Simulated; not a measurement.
**CaMg3Si4O12 (C2): Si_Mg (site 2), q = 0**

Aim: the structure, spin and electronic states of Si_Mg (site 2) in CaMg3Si4O12 (C2) with charge 0. The model is a cell of 80 host atoms with 1 Mg taken out and 1 Si put in.

Program: an electronic-structure code. Level of theory: plane-wave PAW DFT, PBEsol; relaxation and single points of a defect supercell. Results are calculated unless marked as measured.

## (1) The structure

The cell holds 80 atoms: 4 Ca, 11 Mg, 17 Si and 48 O. Cell: a = 10.321 Å, b = 9.607 Å, c = 13.176 Å, α = 51.0°, β = 61.9°, γ = 82.7°. It derives from CaMg3Si4O12 (space group C2). Nearest the centre at fractional (0.372, 0.628, 0.372): Si13 at 0.00 Å, O43 at 2.02 Å, O46 at 2.02 Å, O50 at 2.03 Å, O55 at 2.03 Å, O77 at 2.97 Å, O73 at 2.97 Å, O65 at 2.99 Å.

Known beforehand: the electronic dielectric constant, principal values (2.94, 2.96, 3.04), and the static one, principal values (7.02, 8.02, 8.51), computed on the host (DFPT, PBEsol).

The cell's shortest repeat is 9.6 Å.

## (2) Relaxation, PBEsol

Each atom starts 0.05 Å or so off its site in a random direction: a symmetric start keeps its symmetry, and would miss off-centre moves and Jahn–Teller distortions. Forces are taken at one point at (¼, ¼, ¼).

Input file q0.relax/input.yaml:

```yaml
crystal:
  lattice:
    - [-1.56522574, 8.88673613, 5.01060885]
    - [8.16220748, 0.0, 5.06687067]
    - [9.72743322, 8.88673613, 0.05626182]
  atoms:
    - { symbol: Ca, position: [0.40057932, 0.09942068, 0.40057932] }
    - { symbol: Ca, position: [0.40057932, 0.09942068, 0.90057932] }
    - { symbol: Ca, position: [0.90057932, 0.59942068, 0.40057932] }
    - { symbol: Ca, position: [0.90057932, 0.59942068, 0.90057932] }
    - { symbol: Mg, position: [0.20434025, 0.29565975, 0.20434025] }
    - { symbol: Mg, position: [0.20434025, 0.29565975, 0.70434025] }
    - { symbol: Mg, position: [0.70434025, 0.79565975, 0.20434025] }
    - { symbol: Mg, position: [0.70434025, 0.79565975, 0.70434025] }
    - { symbol: Mg, position: [0.04814516, 0.95185484, 0.04814516] }
    - { symbol: Mg, position: [0.04814516, 0.95185484, 0.54814516] }
    - { symbol: Mg, position: [0.54814516, 0.45185484, 0.04814516] }
    - { symbol: Mg, position: [0.54814516, 0.45185484, 0.54814516] }
    - { symbol: Si, position: [0.37229638, 0.62770362, 0.37229638] }
    - { symbol: Mg, position: [0.37229638, 0.62770362, 0.87229638] }
    - { symbol: Mg, position: [0.87229638, 0.12770362, 0.37229638] }
    - { symbol: Mg, position: [0.87229638, 0.12770362, 0.87229638] }
    - { symbol: Si, position: [0.14703778, 0.34875196, 0.44414835] }
    - { symbol: Si, position: [0.14703778, 0.34875196, 0.94414835] }
    - { symbol: Si, position: [0.64703778, 0.84875196, 0.44414835] }
    - { symbol: Si, position: [0.64703778, 0.84875196, 0.94414835] }
    - { symbol: Si, position: [0.44414835, 0.06006191, 0.14703778] }
    - { symbol: Si, position: [0.44414835, 0.06006191, 0.64703778] }
    - { symbol: Si, position: [0.94414835, 0.56006191, 0.14703778] }
    - { symbol: Si, position: [0.94414835, 0.56006191, 0.64703778] }
    - { symbol: Si, position: [0.10340743, 0.90791398, 0.30247224] }
    - { symbol: Si, position: [0.10340743, 0.90791398, 0.80247224] }
    - { symbol: Si, position: [0.60340743, 0.40791398, 0.30247224] }
    - { symbol: Si, position: [0.60340743, 0.40791398, 0.80247224] }
    - { symbol: Si, position: [0.30247224, 0.68620635, 0.10340743] }
    - { symbol: Si, position: [0.30247224, 0.68620635, 0.60340743] }
    - { symbol: Si, position: [0.80247224, 0.18620635, 0.10340743] }
    - { symbol: Si, position: [0.80247224, 0.18620635, 0.60340743] }
    - { symbol: O, position: [0.18391684, 0.2127018, 0.4063647] }
    - { symbol: O, position: [0.18391684, 0.2127018, 0.9063647] }
    - { symbol: O, position: [0.68391684, 0.7127018, 0.4063647] }
    - { symbol: O, position: [0.68391684, 0.7127018, 0.9063647] }
    - { symbol: O, position: [0.4063647, 0.19701666, 0.18391684] }
    - { symbol: O, position: [0.4063647, 0.19701666, 0.68391684] }
    - { symbol: O, position: [0.9063647, 0.69701666, 0.18391684] }
    - { symbol: O, position: [0.9063647, 0.69701666, 0.68391684] }
    - { symbol: O, position: [0.06554872, 0.04019463, 0.3446763] }
    - { symbol: O, position: [0.06554872, 0.04019463, 0.8446763] }
    - { symbol: O, position: [0.56554872, 0.54019463, 0.3446763] }
    - { symbol: O, position: [0.56554872, 0.54019463, 0.8446763] }
    - { symbol: O, position: [0.3446763, 0.54958035, 0.06554872] }
    - { symbol: O, position: [0.3446763, 0.54958035, 0.56554872] }
    - { symbol: O, position: [0.8446763, 0.04958035, 0.06554872] }
    - { symbol: O, position: [0.8446763, 0.04958035, 0.56554872] }
    - { symbol: O, position: [0.23958827, 0.37304052, 0.00408905] }
    - { symbol: O, position: [0.23958827, 0.37304052, 0.50408905] }
    - { symbol: O, position: [0.73958827, 0.87304052, 0.00408905] }
    - { symbol: O, position: [0.73958827, 0.87304052, 0.50408905] }
    - { symbol: O, position: [0.00408905, 0.38328216, 0.23958827] }
    - { symbol: O, position: [0.00408905, 0.38328216, 0.73958827] }
    - { symbol: O, position: [0.50408905, 0.88328216, 0.23958827] }
    - { symbol: O, position: [0.50408905, 0.88328216, 0.73958827] }
    - { symbol: O, position: [0.01344268, 0.90595329, 0.23249688] }
    - { symbol: O, position: [0.01344268, 0.90595329, 0.73249688] }
    - { symbol: O, position: [0.51344268, 0.40595329, 0.23249688] }
    - { symbol: O, position: [0.51344268, 0.40595329, 0.73249688] }
    - { symbol: O, position: [0.23249688, 0.84810715, 0.01344268] }
    - { symbol: O, position: [0.23249688, 0.84810715, 0.51344268] }
    - { symbol: O, position: [0.73249688, 0.34810715, 0.01344268] }
    - { symbol: O, position: [0.73249688, 0.34810715, 0.51344268] }
    - { symbol: O, position: [0.45978569, 0.79368823, 0.05974129] }
    - { symbol: O, position: [0.45978569, 0.79368823, 0.55974129] }
    - { symbol: O, position: [0.95978569, 0.29368823, 0.05974129] }
    - { symbol: O, position: [0.95978569, 0.29368823, 0.55974129] }
    - { symbol: O, position: [0.05974129, 0.68678478, 0.45978569] }
    - { symbol: O, position: [0.05974129, 0.68678478, 0.95978569] }
    - { symbol: O, position: [0.55974129, 0.18678478, 0.45978569] }
    - { symbol: O, position: [0.55974129, 0.18678478, 0.95978569] }
    - { symbol: O, position: [0.28693546, 0.96796815, 0.1809872] }
    - { symbol: O, position: [0.28693546, 0.96796815, 0.6809872] }
    - { symbol: O, position: [0.78693546, 0.46796815, 0.1809872] }
    - { symbol: O, position: [0.78693546, 0.46796815, 0.6809872] }
    - { symbol: O, position: [0.1809872, 0.56410919, 0.28693546] }
    - { symbol: O, position: [0.1809872, 0.56410919, 0.78693546] }
    - { symbol: O, position: [0.6809872, 0.06410919, 0.28693546] }
    - { symbol: O, position: [0.6809872, 0.06410919, 0.78693546] }
  host:
    repeats: [1, 1, 1]
    atoms:
      - { symbol: Ca, position: [0.40057932, 0.09942068, 0.40057932] }
      - { symbol: Ca, position: [0.40057932, 0.09942068, 0.90057932] }
      # ... 78 more atoms of the perfect host
basis:
  ecutwfc: 420
  xc_grid: 2
hamiltonian:
  xc: pbesol
kpoints:
  mp_grid: { grid: [1, 1, 1], shift: [0.25, 0.25, 0.25] }
scf:
  occupations: { method: fixed }
  max_iter: 60
output:
  forces: true
  charged_corrections:
    epsilon: [[2.95, 0.0, 0.03], [0.0, 2.96, 0.0], [0.03, 0.0, 3.03]]
    static_epsilon: [[8.32, 0.0, -0.49], [0.0, 8.02, 0.0], [-0.49, 0.0, 7.21]]
    defect_position: [0.372296, 0.627704, 0.372296]
relax:
  f_tol: 0.02
  max_steps: 80
  random_displacement: { amplitude: 0.05, seed: 1191 }
checkpoint:
  write: "../q0.relax.run"
  compress: false
  write_wavefunctions: true
  write_every: 100000
```

The run is started by

```sh
> dft run input.yaml --threads 4 --pin off --max-ram 7536MiB --backend cpu --events-out ev --progress --plain --runs-dir out
```

Numbers of over 12 decimals in the logs are rounded to 6 here.

The log of the run:

```text
[... repeated set-up lines and file paths are left out, and long positions are rounded to six places ...]
Engine: dft, aarch64-unknown-linux-gnu
Pseudopotentials: kind: paw
Pseudopotential: Ca, paw, valence charge 10, recommended cutoff 420 eV (normal), Ca.paw
Pseudopotential: Mg, paw, valence charge 10, recommended cutoff 420 eV (normal), Mg.paw
Pseudopotential: Si, paw, valence charge 4, recommended cutoff 420 eV (normal), Si.paw
Pseudopotential: O, paw, valence charge 6, recommended cutoff 420 eV (normal), O.paw
Functional definition: PBEsol
  exchange = pbesol_x
  correlation = pbesol_c
Crystal: 80 atoms, lattice volume = 867.851 Å³
Basis set: ecut = 420 eV, 16945 PW (Γ), exchange–correlation on 144×144×180 points (8 copies of the dense FFT grid, shifted against one another)
Bands: 333, of which v1, the nominal top of the filled ones, is band 253 counted from 1 (252 counted from 0)
Symmetry: 1 space group operations
k-points: 1
Non-local potential: Ca, projectors of the file, l = 0: 3, l = 1: 2, l = 2: 2
Non-local potential: Mg, projectors of the file, l = 0: 3, l = 1: 2, l = 2: 1
Non-local potential: Si, projectors of the file, l = 0: 2, l = 1: 2, l = 2: 2
Non-local potential: O, projectors of the file, l = 0: 2, l = 1: 2, l = 2: 1
PAW form: soft (Blöchl's): semilocal exchange-correlation on the pseudo side does not see the compensation charge
PAW frozen core: Ca, regenerated for the run's functional, and the local potential with it (the file was generated under x = pbe(κ = 0.804, μ = 0.219515), c = pbe(β = 0.066725))
PAW frozen core: Mg, regenerated for the run's functional, and the local potential with it (the file was generated under x = pbe(κ = 0.804, μ = 0.219515), c = pbe(β = 0.066725))
PAW frozen core: Si, regenerated for the run's functional, and the local potential with it (the file was generated under x = pbe(κ = 0.804, μ = 0.219515), c = pbe(β = 0.066725))
PAW frozen core: O, regenerated for the run's functional, and the local potential with it (the file was generated under x = pbe(κ = 0.804, μ = 0.219515), c = pbe(β = 0.066725))
PAW one-centre angular grid: Ca, 110 points (default); XC on 64 Gauss nodes
PAW one-centre angular grid: Mg, 110 points (default); XC on 64 Gauss nodes
PAW one-centre angular grid: Si, 110 points (default); XC on 64 Gauss nodes
PAW one-centre angular grid: O, 110 points (default); XC on 64 Gauss nodes
Initial density: superposition of atomic densities (neutral atoms: chi_scale 0, normalization atom), corrected by the library's trained network
Initial wavefunctions: pseudopotential atomic-orbital guess
Functional: x = pbesol(κ = 0.804, μ = 0.123457), c = pbesol(β = 0.046)
SCF iter   1: F=—  HF=-65798.971048 eV  |F-HF|=—  |Δ(HF+E_count)|=         —  Δρ=1.39e-2  dr2=1.54e0  ethr=1.77e-3  ⟨swp⟩=5.0  Hψ=1080  notcnv=0  defer=78
preconditioner: auto → Resta (q_TF=auto, 2.494 Å⁻¹)  ε∞=3.4  [insulator: Δε(μ)=3.153 eV  Ē_g=16.330 eV  n_scr=216 (ndim 8)  ℏωp=25.5 eV  f_vac=0.004  ε∞_Penn≈3.4]
SCF iter   2: F=—  HF=-65798.508363 eV  |F-HF|=—  |Δ(HF+E_count)|=   4.63e-1  Δρ=2.71e-3  dr2=7.42e-2  ethr=3.04e-4  ⟨swp⟩=3.0  Hψ=489  notcnv=0  defer=78
SCF iter   3: F=—  HF=-65798.492863 eV  |F-HF|=—  |Δ(HF+E_count)|=   1.55e-2  Δρ=1.33e-3  dr2=2.14e-2  ethr=1.47e-5  ⟨swp⟩=4.0  Hψ=469  notcnv=0  defer=78
SCF iter   4: F=—  HF=-65798.488819 eV  |F-HF|=—  |Δ(HF+E_count)|=   4.04e-3  Δρ=6.03e-4  dr2=2.61e-3  ethr=4.23e-6  ⟨swp⟩=4.0  Hψ=407  notcnv=0  defer=78
SCF iter   5: F=—  HF=-65798.488525 eV  |F-HF|=—  |Δ(HF+E_count)|=   2.94e-4  Δρ=1.89e-4  dr2=3.09e-4  ethr=5.16e-7  ⟨swp⟩=2.0  Hψ=504  notcnv=0  defer=78
SCF iter   6: F=—  HF=-65798.488537 eV  |F-HF|=—  |Δ(HF+E_count)|=   1.23e-5  Δρ=4.81e-5  dr2=2.00e-5  ethr=6.11e-8  ⟨swp⟩=2.0  Hψ=407  notcnv=0  defer=78
SCF iter   7: F=-65798.488539 eV  HF=-65798.488542 eV  |F-HF|=3.14e-6  |Δ(HF+E_count)|=   5.27e-6  Δρ=2.82e-5  dr2=5.23e-6  ethr=1.98e-9  ⟨swp⟩=4.0  Hψ=1048  notcnv=0
SCF 1 converged in 7 iterations: F = -65798.488539 eV  dr2 = 5.23e-6
  greatest PAW one-centre occupation: 1.000 electrons in one spin orbital (limit 2), on the Mg atom at site 11 (counted from 0), in its partial waves of l = 0
relax step   1: F+E_penalty+E_count = -65798.48853918 eV  Δ(F+E_penalty+E_count) = +0.000e0 eV  max|allowed force component| = 3.830e0 eV/Å  Δτ_max = 0.0000 Å  (7 SCF iters, dr2 threshold 1.00e-5 eV, accepted)
[... the SCF cycles and remarks between the steps are left out from here to the last step ...]
relax step   2: F+E_penalty+E_count = -65800.23046805 eV  Δ(F+E_penalty+E_count) = -1.742e0 eV  max|allowed force component| = 2.348e0 eV/Å  Δτ_max = 0.1256 Å  (6 SCF iters, dr2 threshold 1.00e-4 eV, accepted)
relax step   3: F+E_penalty+E_count = -65801.07343766 eV  Δ(F+E_penalty+E_count) = -8.430e-1 eV  max|allowed force component| = 6.991e-1 eV/Å  Δτ_max = 0.2000 Å  (6 SCF iters, dr2 threshold 1.00e-4 eV, accepted)
relax step   4: F+E_penalty+E_count = -65801.02193106 eV  Δ(F+E_penalty+E_count) = +5.151e-2 eV  max|allowed force component| = 1.437e0 eV/Å  Δτ_max = 0.2000 Å  (7 SCF iters, dr2 threshold 4.33e-5 eV, rejected (line search))
relax step   5: F+E_penalty+E_count = -65801.20491565 eV  Δ(F+E_penalty+E_count) = -1.315e-1 eV  max|allowed force component| = 1.314e-1 eV/Å  Δτ_max = 0.0984 Å  (9 SCF iters, accepted)
relax step   6: F+E_penalty+E_count = -65801.23892375 eV  Δ(F+E_penalty+E_count) = -3.401e-2 eV  max|allowed force component| = 2.727e-1 eV/Å  Δτ_max = 0.1000 Å  (7 SCF iters, dr2 threshold 1.08e-6 eV, accepted)
relax step   7: F+E_penalty+E_count = -65801.25122094 eV  Δ(F+E_penalty+E_count) = -1.230e-2 eV  max|allowed force component| = 1.163e-1 eV/Å  Δτ_max = 0.0403 Å  (6 SCF iters, dr2 threshold 4.65e-6 eV, accepted)
relax step   8: F+E_penalty+E_count = -65801.25683299 eV  Δ(F+E_penalty+E_count) = -5.612e-3 eV  max|allowed force component| = 8.564e-2 eV/Å  Δτ_max = 0.0320 Å  (5 SCF iters, dr2 threshold 2.46e-6 eV, accepted)
relax step   9: F+E_penalty+E_count = -65801.25953409 eV  Δ(F+E_penalty+E_count) = -2.701e-3 eV  max|allowed force component| = 3.120e-2 eV/Å  Δτ_max = 0.0319 Å  (6 SCF iters, dr2 threshold 1.33e-6 eV, accepted)
relax step  10: F+E_penalty+E_count = -65801.26072164 eV  Δ(F+E_penalty+E_count) = -1.188e-3 eV  max|allowed force component| = 2.178e-2 eV/Å  Δτ_max = 0.0089 Å  (6 SCF iters, accepted)
SCF iter   1: F=—  HF=-65801.260777 eV  |F-HF|=—  |Δ(HF+E_count)|=         —  Δρ=2.25e-4  dr2=3.11e-4  ethr=4.35e-7  ⟨swp⟩=4.0  Hψ=652  notcnv=0  defer=78
SCF iter   2: F=—  HF=-65801.260691 eV  |F-HF|=—  |Δ(HF+E_count)|=   8.63e-5  Δρ=1.13e-4  dr2=7.67e-5  ethr=6.15e-8  ⟨swp⟩=2.0  Hψ=393  notcnv=0  defer=77
SCF iter   3: F=—  HF=-65801.260894 eV  |F-HF|=—  |Δ(HF+E_count)|=   2.03e-4  Δρ=4.03e-5  dr2=1.06e-5  ethr=1.52e-8  ⟨swp⟩=2.0  Hψ=501  notcnv=0  defer=74
SCF iter   4: F=—  HF=-65801.260892 eV  |F-HF|=—  |Δ(HF+E_count)|=   2.21e-6  Δρ=9.31e-6  dr2=6.58e-7  ethr=2.10e-9  ⟨swp⟩=2.0  Hψ=500  notcnv=0  defer=74
SCF iter   5: F=-65801.260892 eV  HF=-65801.260892 eV  |F-HF|=4.80e-9  |Δ(HF+E_count)|=   2.08e-8  Δρ=3.28e-6  dr2=8.02e-8  ethr=1.98e-11  ⟨swp⟩=4.0  Hψ=1084  notcnv=0
SCF 11 converged in 5 iterations: F = -65801.260892 eV  dr2 = 8.02e-8
relax step  11: F+E_penalty+E_count = -65801.26089223 eV  Δ(F+E_penalty+E_count) = -1.706e-4 eV  max|allowed force component| = 1.468e-2 eV/Å  Δτ_max = 0.0030 Å  (5 SCF iters, accepted)
NSCF: frozen V_eff on 1 k-points
the band table was solved once a step of the walk had ended and its energy, with any forces and stress, was formed, with the checks that follow a solve (1515 applications of the Hamiltonian). They found nothing against the state; [...]
SCF converged after 5 iterations
Free energy (F): -65801.260892 eV
Harris-Foulkes:  -65801.260892 eV  (|F-HF|=4.80e-9)
Internal energy: -65801.260892 eV  (E = F + TS)
E sigma→0 (E₀):  -65801.260892 eV
Fermi energy:    7.872360 eV
--- Per-component energies (eV) ---
  E_band       = -4469.397479
  E_kinetic    = 11257.061987
  E_local      = -38753.432003  (includes V_loc(G=0)·N_el)
  E_nonlocal   = 4044.807650
  E_hartree    = 13888.166848
  E_xc         = -5345.290848
  E_vxc        = -6454.185205  (∫ρ·V_xc dr)
  E_paw        = -22264.183292  (= ΣΔE_a)
  E_vpaw       = -2340.100158  (= ΣTr[D̂ρ^β])
  E_aug_tail   = 0.121261  (compensation charges beyond the density's cutoff)
  E_ewald      = -28631.865508
  E_core_change = 3.353013  (= ΣΔE_core)
  E_smearing   = -0.000000  (= −TS)
  E_closure    = -0.000000  (closes the sum)
  Σ components = -65801.260892   (vs F -65801.260892, Δ=0.00e0)
--- Forces (eV/Å), atoms counted from 1 ---
  atom   1  Ca    -0.00311653     0.00281744     0.00106098
  atom   2  Ca     0.00185386    -0.00327840    -0.00073925
  [... 3 atoms left out ...]
  atom   6  Mg    -0.00049896     0.00160853    -0.00149432
  [... 6 atoms left out ...]
  atom  13  Si     0.00278876    -0.00052986     0.00153891
  [... 29 atoms left out ...]
  atom  43  O      0.00092363     0.00152774     0.00314199
  [... 2 atoms left out ...]
  atom  46  O      0.00209535    -0.00091935     0.00532145
  [... 3 atoms left out ...]
  atom  50  O     -0.00103892     0.00011246    -0.00233004
  [... 4 atoms left out ...]
  atom  55  O      0.00446890    -0.00482236     0.00280595
  [... 9 atoms left out ...]
  atom  65  O     -0.00440390    -0.00178844     0.00584131
  [... 3 atoms left out ...]
  atom  69  O     -0.00225382     0.00353284     0.00266849
  [... 3 atoms left out ...]
  atom  73  O     -0.00427873     0.00010187    -0.00780158
  [... 3 atoms left out ...]
  atom  77  O      0.00055654     0.00013896     0.00033853
  [... 3 atoms left out ...]
  max |Σ_I F_I| component: 2.67e-4 eV/Å
--- Band table (eV) ---
  k-point 0: bands = ["-66.9519", "-66.8860", "-66.8225", "-66.2047", [... 325 left out ...] "16.7630", "16.8542", "16.8872", "16.9373"]
--- Relaxed structure (11 steps of the walk, 10 accepted, 0 SCFs on fresh bases) ---
  F+E_penalty+E_count = -65801.26089223 eV   max|allowed force component| = 1.468e-2 eV/Å
  atoms:
    - { symbol: Ca, position: [0.407336, 0.098453, 0.389362] }
    - { symbol: Ca, position: [0.395605, 0.096883, 0.908491] }
    [... 3 atoms left out ...]
    - { symbol: Mg, position: [0.199041, 0.285525, 0.714397] }
    [... 6 atoms left out ...]
    - { symbol: Si, position: [0.362787, 0.602591, 0.384882] }
    [... 29 atoms left out ...]
    - { symbol: O, position: [0.548785, 0.533944, 0.356048] }
    [... 2 atoms left out ...]
    - { symbol: O, position: [0.345133, 0.548348, 0.555968] }
    [... 3 atoms left out ...]
    - { symbol: O, position: [0.245584, 0.366301, 0.505798] }
    [... 4 atoms left out ...]
    - { symbol: O, position: [0.527489, 0.922466, 0.236262] }
    [... 9 atoms left out ...]
    - { symbol: O, position: [0.459765, 0.804261, 0.046629] }
    [... 3 atoms left out ...]
    - { symbol: O, position: [0.054246, 0.687767, 0.459655] }
    [... 3 atoms left out ...]
    - { symbol: O, position: [0.293876, 0.978045, 0.176331] }
    [... 3 atoms left out ...]
    - { symbol: O, position: [0.178595, 0.558825, 0.286389] }
    [... 3 atoms left out ...]
```

Elapsed: 2.5 min, on 4 threads of Arm Neoverse V1, shared host; peak memory 1.9 GiB.

The steps of the relaxation:

```csv
step,energy less that of the first step (eV),largest force component (eV/Å)
1,0.0000,3.8297
2,-1.7419,2.3477
3,-2.5849,0.6991
4,-2.5334,1.4368
5,-2.7164,0.1314
6,-2.7504,0.2727
7,-2.7627,0.1163
8,-2.7683,0.0856
9,-2.7710,0.0312
10,-2.7722,0.0218
11,-2.7724,0.0147
```

Relaxation step 4 was tried and not accepted.

The atoms that moved most (Å, from the sites as typed, ahead of the random displacement, the mean shift of all atoms taken out):

```csv
atom,dx,dy,dz,length
O55,0.252,0.184,0.316,0.444
Si13,-0.067,0.033,-0.174,0.189
O79,0.017,0.141,0.085,0.166
O43,0.087,-0.043,-0.115,0.150
Ca1,-0.127,-0.034,0.028,0.134
O65,-0.040,-0.111,0.053,0.130
O46,-0.103,-0.076,-0.004,0.128
O37,0.051,-0.090,0.052,0.116
```

The largest force component ends at 0.0147 eV/Å, within the tolerance of 0.02 eV/Å. The energy fell by 2.77 eV, counted from the randomly displaced start.

Neighbours of Si13 at the end:

```csv
atom,distance (Å)
O50,1.867
O46,1.883
O43,1.890
O55,2.605
O77,2.948
Mg6,2.955
Si17,2.983
O69,3.030
Si27,3.068
```

(Part 1 of 2 ends here.)

[Logs are printed without paths, hosts, clocks, repeated set-up lines and the standing remarks that a program may print on its own settings, such as how far it seeks lower states.]

[Hosts, paths, dates, database ids (printed as entryN), source tags and the programs' standing remarks are cut or masked in the printed files.]

[A defect's name tells the site on which it was built; relaxed atoms can leave that site.]

[For some hosts the program warned that the k-mesh of the response run may be too coarse for force constants and the static dielectric constant; such warnings are not shown here.]
